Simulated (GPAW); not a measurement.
Entries from a set of simulations; values are calculated unless marked as measured.

```
PbI2: optical spectrum from first principles
1.0
     4.55500    0.00000    0.00000
    -2.27750    3.94475    0.00000
     0.00000    0.00000    6.97700
Pb I
1 2
Direct
  0.00000 0.00000 0.00000
  0.66667 0.33333 0.73500
  0.33333 0.66667 0.26500
# method: DFT, PBE, plane-wave PAW (GPAW data sets), scalar-relativistic, RPA, optical limit (and 1 further level or step)
# program: GPAW 26.7.0
# settings of one run: response mesh 9×9×5, line width 0.15 eV, local field cutoff 50 eV, cutoff 500 eV, RPA kernel
# cost: 2 runs, 8.7 min in all on 1 thread of Arm Neoverse V1, shared host (the runs of this entry)
# notes: Excitons and phonon-assisted transitions are missing; PBE gaps are as a rule too small, which pulls the onset down and ε∞ up, while the missing spin-orbit coupling works the other way with such heavy atoms. Distinct maxima of Im ε, read by a parabola through the highest points, lie at 4.23 eV (14) and 7.82 eV (3.0) for E ∥ x.
# electronic dielectric constant ε∞, mean over x, y and z (by symmetry where fewer were run) (RPA): 5.71
# main peak of Im epsilon, first axis: 4.23 eV
```

```
Optical response of AlAs
1.0
     0.00000    2.83040    2.83040
     2.83040    0.00000    2.83040
     2.83040    2.83040    0.00000
As Al
1 1
Direct
  0.75000 0.75000 0.75000
  0.00000 0.00000 0.00000
# method: DFT, LDA, plane-wave PAW (GPAW data sets), scalar-relativistic, RPA, optical limit (and 2 further levels or steps)
# program: GPAW 26.7.0
# settings of one run: response mesh 11×11×11, line width 0.15 eV, local field cutoff 50 eV, cutoff 500 eV, RPA kernel
# cost: 3 runs, 55 s in all on 1 thread of Arm Neoverse V1, shared host (the runs of this entry)
# notes: Excitons and phonon-assisted transitions are missing; LDA gaps are as a rule too small, which pulls the onset down and ε∞ up. Distinct maxima of Im ε, read by a parabola through the highest points, lie at 2.97 eV (8.4), 4.17 eV (24) and 4.89 eV (14).
# electronic dielectric constant ε∞, mean over x, y and z (by symmetry where fewer were run) (RPA): 9.23
# main peak of Im epsilon, first axis: 4.17 eV
```

[Machine, clock and banner lines and Python warnings are left out of the logs.]

[Logs are printed without paths, hosts, clocks, repeated set-up lines and the standing remarks that a program may print on its own settings, such as how far it seeks lower states.]

[Hosts, paths, dates, database ids (printed as entryN), source tags and the programs' standing remarks are cut or masked in the printed files.]
